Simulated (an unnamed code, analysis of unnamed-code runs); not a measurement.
# How large a cell does a hop of H in BaZrO3 (I4/mcm) need?

How far must a hopping H in BaZrO3 (I4/mcm) stand from its periodic copies before the barrier settles? The case: H transfer from O to O, charge +1; the series starts with a cell of 20 host atoms with 1 H put in.

Method: plane-wave PAW DFT, PBEsol; nudged elastic band between two relaxed defect structures at fixed charge in a uniform background, in the unnamed code.

## 1. The structure

The cell holds 21 atoms: 4 Ba, 4 Zr, 12 O and 1 H. Its edges and angles: a = 5.897 Å, b = 5.897 Å, c = 8.380 Å, α = 90.0°, β = 90.0°, γ = 90.0°. It derives from BaZrO3 (space group I4/mcm). Nearest the centre at fractional (0.511, 0.250, 0.500): H21 at 1.00 Å, O17 at 1.28 Å, O16 at 1.56 Å, Zr6 at 1.64 Å, O12 at 2.58 Å, O10 at 2.58 Å, Ba2 at 2.67 Å, Ba4 at 2.67 Å. The cell carries charge +1.

The cell's shortest repeat is 5.9 Å.

## 2. The band in the smallest cell

In each cell both ends are relaxed first and a climbing-image band joins them. Strain fields of neighbouring copies, and their charges if any, can act otherwise on the top of the path than on its ends, so the barrier may drift with size.

File qp1_c20k8s.neb/input.yaml:

```yaml
crystal:
  lattice:
    - [5.89717351, 0.0, 0.0]
    - [0.0, 5.89717351, 0.0]
    - [0.0, 0.0, 8.38025348]
  atoms:
    - { symbol: Ba, position: [-0.00412627, 0.50187789, 0.23858845] }
    - { symbol: Ba, position: [0.49755986, 0.00355611, 0.76722259] }
    - { symbol: Ba, position: [-0.00412878, 0.5018728, 0.76092214] }
    - { symbol: Ba, position: [0.49755917, 0.00354798, 0.23228653] }
    - { symbol: Zr, position: [-0.0019856, 0.0034398, -0.0002433] }
    - { symbol: Zr, position: [0.4881358, 0.52725381, 0.49975641] }
    - { symbol: Zr, position: [0.02124896, -0.00585895, 0.49975645] }
    - { symbol: Zr, position: [0.49744222, 0.50400717, -0.00024387] }
    - { symbol: O, position: [0.00209707, 0.00507048, 0.748097] }
    - { symbol: O, position: [0.49904787, 0.50810634, 0.25141894] }
    - { symbol: O, position: [0.00210046, 0.00504748, 0.25141905] }
    - { symbol: O, position: [0.49905951, 0.50808312, 0.74809756] }
    - { symbol: O, position: [0.19854966, 0.70455214, 0.4997639] }
    - { symbol: O, position: [0.73757076, 0.24356355, -0.0002331] }
    - { symbol: O, position: [0.25816569, 0.76415991, -0.00024809] }
    - { symbol: O, position: [0.77404864, 0.28004887, 0.49975099] }
    - { symbol: O, position: [0.29732421, 0.21182188, 0.49975404] }
    - { symbol: O, position: [0.75914933, 0.74352288, -0.00024329] }
    - { symbol: O, position: [0.23753572, 0.26513689, -0.00023731] }
    - { symbol: O, position: [0.70584607, 0.80329453, 0.4997624] }
    - { symbol: H, position: [0.65503204, 0.16108411, 0.4997458] }
total_charge: 1
basis:
  ecutwfc: 420
  xc_grid: 2
hamiltonian:
  xc: pbesol
kpoints:
  mp_grid: { grid: [2, 2, 2], shift: [0.5, 0.5, 0.5] }
scf:
  occupations: { method: fixed }
  max_iter: 150
output:
  forces: true
neb:
  images: 3
  f_tol: 0.04
  climbing: true
  initial_path: idpp
  max_iterations: 45
  order_check: false
  final_atoms:
    - { symbol: Ba, position: [0.00046417, 0.50205188, 0.24216566] }
    - { symbol: Ba, position: [0.50157959, 0.00087198, 0.77568078] }
    - { symbol: Ba, position: [0.00048351, 0.50204095, 0.7573447] }
    - { symbol: Ba, position: [0.50155238, 0.00089804, 0.22385222] }
    - { symbol: Zr, position: [-0.00019604, 0.00334882, -0.00024297] }
    - { symbol: Zr, position: [0.50336434, 0.52471258, 0.49975778] }
    - { symbol: Zr, position: [-0.02202737, -0.00076094, 0.49976236] }
    - { symbol: Zr, position: [0.49917164, 0.50266341, -0.00024791] }
    - { symbol: O, position: [-0.00516572, 0.00586922, 0.748332] }
    - { symbol: O, position: [0.49678927, 0.50784178, 0.25117907] }
    - { symbol: O, position: [-0.00518268, 0.00583419, 0.2511752] }
    - { symbol: O, position: [0.49675478, 0.50782231, 0.74832704] }
    - { symbol: O, position: [0.20063065, 0.71422895, 0.49975436] }
    - { symbol: O, position: [0.73901493, 0.24434226, -0.0002368] }
    - { symbol: O, position: [0.25816906, 0.76352441, -0.00023441] }
    - { symbol: O, position: [0.78835158, 0.30189025, 0.49975916] }
    - { symbol: O, position: [0.29781228, 0.20488588, 0.49967853] }
    - { symbol: O, position: [0.75557082, 0.74698527, -0.00024733] }
    - { symbol: O, position: [0.2414909, 0.26103845, -0.00023048] }
    - { symbol: O, position: [0.68569457, 0.81693188, 0.49976069] }
    - { symbol: H, position: [0.41579376, 0.08749134, 0.49981498] }
```

Command:

```
> dft run input.yaml --threads 32 --pin off --max-ram 84787MiB --backend cuda --events-out ev --progress --plain --runs-dir out --max-vram 78GiB
```

Numbers of over 12 decimals in the logs are rounded to 6 here.

What it wrote:

```text
[... repeated set-up lines and file paths are left out, and long positions are rounded to six places ...]
Warning: neb: disabling space-group detection — the band's intermediate images generally break the endpoint symmetry, so no spatial operation reduces the k-mesh or symmetrises the density, except that a semilocal band can use its path's symmetry ahead of [...]
Engine: dft, aarch64-unknown-linux-gnu
Pseudopotentials: kind: paw
Pseudopotential: Ba, paw, valence charge 10, recommended cutoff 420 eV (normal), Ba.paw
Pseudopotential: Zr, paw, valence charge 12, recommended cutoff 420 eV (normal), Zr.paw
Pseudopotential: O, paw, valence charge 6, recommended cutoff 420 eV (normal), O.paw
Pseudopotential: H, paw, valence charge 1, recommended cutoff 420 eV (normal), H.paw
Functional definition: PBEsol
  exchange = pbesol_x
  correlation = pbesol_c
parallel-image band execution: 3 concurrent image workers
NEB image 0
[...]
Crystal: 21 atoms, lattice volume = 291.437 Å³
Basis set: ecut = 420 eV, 5649 PW (Γ), exchange–correlation on 80×80×120 points (8 copies of the dense FFT grid, shifted against one another)
Bands: 101, of which v1, the nominal top of the filled ones, is band 80 counted from 1 (79 counted from 0)
Symmetry: 1 space group operations
k-points: 4 of 8 (time reversal used)
Non-local potential: Ba, projectors of the file, l = 0: 3, l = 1: 2, l = 2: 2, l = 3: 2
Non-local potential: Zr, projectors of the file, l = 0: 3, l = 1: 2, l = 2: 2, l = 3: 2
Non-local potential: O, projectors of the file, l = 0: 2, l = 1: 2, l = 2: 1
Non-local potential: H, projectors of the file, l = 0: 2, l = 1: 1
PAW form: soft (Blöchl's): semilocal exchange-correlation on the pseudo side does not see the compensation charge
PAW frozen core: Ba, regenerated for the run's functional, and the local potential with it (the file was generated under x = pbe(κ = 0.804, μ = 0.219515), c = pbe(β = 0.066725))
PAW frozen core: Zr, regenerated for the run's functional, and the local potential with it (the file was generated under x = pbe(κ = 0.804, μ = 0.219515), c = pbe(β = 0.066725))
PAW frozen core: O, regenerated for the run's functional, and the local potential with it (the file was generated under x = pbe(κ = 0.804, μ = 0.219515), c = pbe(β = 0.066725))
PAW one-centre angular grid: Ba, 194 points (default); XC on 64 Gauss nodes
PAW one-centre angular grid: Zr, 590 points (default); XC on 64 Gauss nodes
PAW one-centre angular grid: O, 110 points (default); XC on 64 Gauss nodes
PAW one-centre angular grid: H, 110 points (default); XC on 64 Gauss nodes
Initial density: superposition of atomic densities (neutral atoms scaled as one to the charged cell's electrons: chi_scale 0, normalization atom), corrected by the library's trained network
Initial wavefunctions: pseudopotential atomic-orbital guess
[...]
SCF 4 converged in 9 iterations: F = -46757.480248 eV  dr2 = 6.81e-8
[...]
SCF 6 converged in 9 iterations: F = -46758.498975 eV  dr2 = 1.66e-8
[...]
SCF 8 converged in 9 iterations: F = -46758.615356 eV  dr2 = 1.41e-8
[...]
SCF 10 converged in 10 iterations: F = -46758.429665 eV  dr2 = 8.33e-8
[...]
SCF 12 converged in 9 iterations: F = -46758.618636 eV  dr2 = 3.86e-8
[...]
SCF 14 converged in 9 iterations: F = -46758.817626 eV  dr2 = 2.07e-8
[...]
SCF 40 converged in 6 iterations: F = -46758.782969 eV  dr2 = 2.79e-8
[...]
SCF 42 converged in 5 iterations: F = -46759.009377 eV  dr2 = 4.29e-8
[...]
SCF 44 converged in 6 iterations: F = -46758.964806 eV  dr2 = 1.10e-8
[...]
SCF 46 converged in 6 iterations: F = -46758.783079 eV  dr2 = 4.66e-8
[...]
SCF converged after 6 iterations
[...]
k-point 2: bands = ["-37.2941", "-37.1063", "-36.8735", "-36.8434", [... 54 left out ...] "7.6143", "7.7326", "7.7873", "7.913"]
  k-point 3: bands = ["-37.2941", "-37.1063", "-36.8735", "-36.8434", [... 54 left out ...] "7.6147", "7.7325", "7.7874", "7.912"]
this run last wrote the band of iteration 15 to <dir>
--- NEB band (5 images, 15 band iterations, 358 SCF iterations) ---
  forward barrier  = 0.307649 eV
  backward barrier = 0.223946 eV
  climbing image's point = of an order that was not read
  energies are F+E_penalty+E_count in eV, relative to image 0
  image     s (Å)  Δ vs image 0  max|band force component| (eV/Å)
      0    0.0000      0.000000                                 —
      1    0.4776      0.080475                          1.142e-2
  *   2    0.9554      0.307649                          2.923e-2
      3    1.5164      0.126622                          2.623e-2
      4    2.0776      0.083703                                 —
  climbing-image geometry (image 2):
  cell:  # Å, volume = 291.4372 Å³
    - [5.89717351, 0.0, 0.0]
    - [0.0, 5.89717351, 0.0]
    - [0.0, 0.0, 8.38025348]
  atoms:
    - { symbol: Ba, position: [-0.006716, 0.507479, 0.240494] }
    - { symbol: Ba, position: [0.501569, 0.004681, 0.769308] }
    - { symbol: Ba, position: [-0.006801, 0.507601, 0.759053] }
    - { symbol: Ba, position: [0.501338, 0.004835, 0.230348] }
    - { symbol: Zr, position: [-8.596364240470409e-5, 0.007841, -0.000280] }
    - { symbol: Zr, position: [0.493616, 0.530929, 0.499716] }
    - { symbol: Zr, position: [0.002317, -0.003377, 0.499712] }
    - { symbol: Zr, position: [0.496287, 0.506340, -0.000264] }
    - { symbol: O, position: [0.002602, 0.013583, 0.747643] }
    - { symbol: O, position: [0.494502, 0.512384, 0.250673] }
    - { symbol: O, position: [0.004129, 0.014193, 0.251911] }
    - { symbol: O, position: [0.496044, 0.512985, 0.748834] }
    - { symbol: O, position: [0.204416, 0.709718, 0.499995] }
    - { symbol: O, position: [0.739032, 0.248117, 2.1789047130259044e-5] }
    - { symbol: O, position: [0.254112, 0.764069, -0.000436] }
    - { symbol: O, position: [0.727849, 0.237206, 0.499561] }
    - { symbol: O, position: [0.316378, 0.193697, 0.500192] }
    - { symbol: O, position: [0.758411, 0.748190, 0.000163] }
    - { symbol: O, position: [0.241377, 0.264303, -0.000778] }
    - { symbol: O, position: [0.739808, 0.761984, 0.499164] }
    - { symbol: H, position: [0.523491, 0.177092, 0.499866] }
```

The job ended after 14 s (1 × NVIDIA GB200 with 32 threads of Arm Neoverse V2, shared host; peak memory 1.3 GiB; 88 s of CPU time).

The column dr2 measures how far the density is from self-consistency, as an energy; F and HF (Harris–Foulkes) agree once it is small.

The path, image by image:

```tsv
image	path (Å)	energy (eV)	H21: x, y, z (Å)
0	0.000	0.0000	3.863, 0.950, 4.188
1	0.478	0.0805	3.513, 1.017, 4.188
2	0.955	0.3076	3.087, 1.044, 4.189
3	1.516	0.1266	2.749, 0.868, 4.189
4	2.078	0.0837	2.452, 0.516, 4.189
```

## 3. The series

The other cells are run alike, on 1 × NVIDIA GB200 with 32 threads of Arm Neoverse V2, shared host.

```tsv
host atoms	shortest repeat (Å)	k-points	forward (eV)	backward (eV)	hop length (Å)	iterations	time of the band	peak memory (GiB)
20	5.9	a 2×2×2 shifted mesh	0.308	0.224	1.48	15	14 s	1.3
40	8.3	one point at (¼, ¼, ¼)	0.139	0.226	1.12	11	7 s	1.5
40	8.3	a 2×2×2 shifted mesh	0.142	0.230	1.14	11	12 s	1.8
80	11.8	the zone centre alone	0.188	0.258	1.39	15	17 s	2.1
80	11.8	one point at (¼, ¼, ¼)	0.164	0.263	1.20	11	15 s	2.4
```

Energies along each band (eV from the start):

```tsv
host atoms	k-points	energies
20	a 2×2×2 shifted mesh	0.000, 0.080, 0.308, 0.127, 0.084
40	one point at (¼, ¼, ¼)	0.000, 0.031, 0.139, -0.042, -0.088
40	a 2×2×2 shifted mesh	0.000, 0.027, 0.142, -0.041, -0.088
80	the zone centre alone	0.000, 0.031, 0.188, -0.019, -0.069
80	one point at (¼, ¼, ¼)	0.000, 0.034, 0.164, -0.046, -0.099
```

## 4. Summary of results

| Property | Result |
| --- | --- |
| barrier, 20 atoms, a 2×2×2 shifted mesh | 0.308 eV |
| barrier, 40 atoms, one point at (¼, ¼, ¼) | 0.139 eV |
| barrier, 40 atoms, a 2×2×2 shifted mesh | 0.142 eV |
| barrier, 80 atoms, the zone centre alone | 0.188 eV |
| barrier, 80 atoms, one point at (¼, ¼, ¼) | 0.164 eV |

In words: The largest cell gives a barrier of 0.16 eV and the first set-up 0.31 eV; over the series the values spread by 0.17 eV. The last two differ by 0.024 eV, but the values don't run one way, so that doesn't show that the series has settled. From 40 atoms on it stays within 0.05 eV of the last value, at 47 % of the last band's time. One k-point samples cells of unlike shape differently, so the spread mixes size with sampling. The hop length changes between cells, so the ends did not relax into the same structures everywhere. No image-charge correction is applied. The order of the top as a saddle was not checked for all atoms, so a bent path could be lower. Limits: one k-point off the zone centre stands for the whole zone; spin–orbit coupling, which can matter with heavy atoms, is left out.

[Logs are printed without paths, hosts, clocks, repeated set-up lines and the standing remarks that a program may print on its own settings, such as how far it seeks lower states.]

[Hosts, paths, dates, database ids (printed as entryN), source tags and the programs' standing remarks are cut or masked in the printed files.]
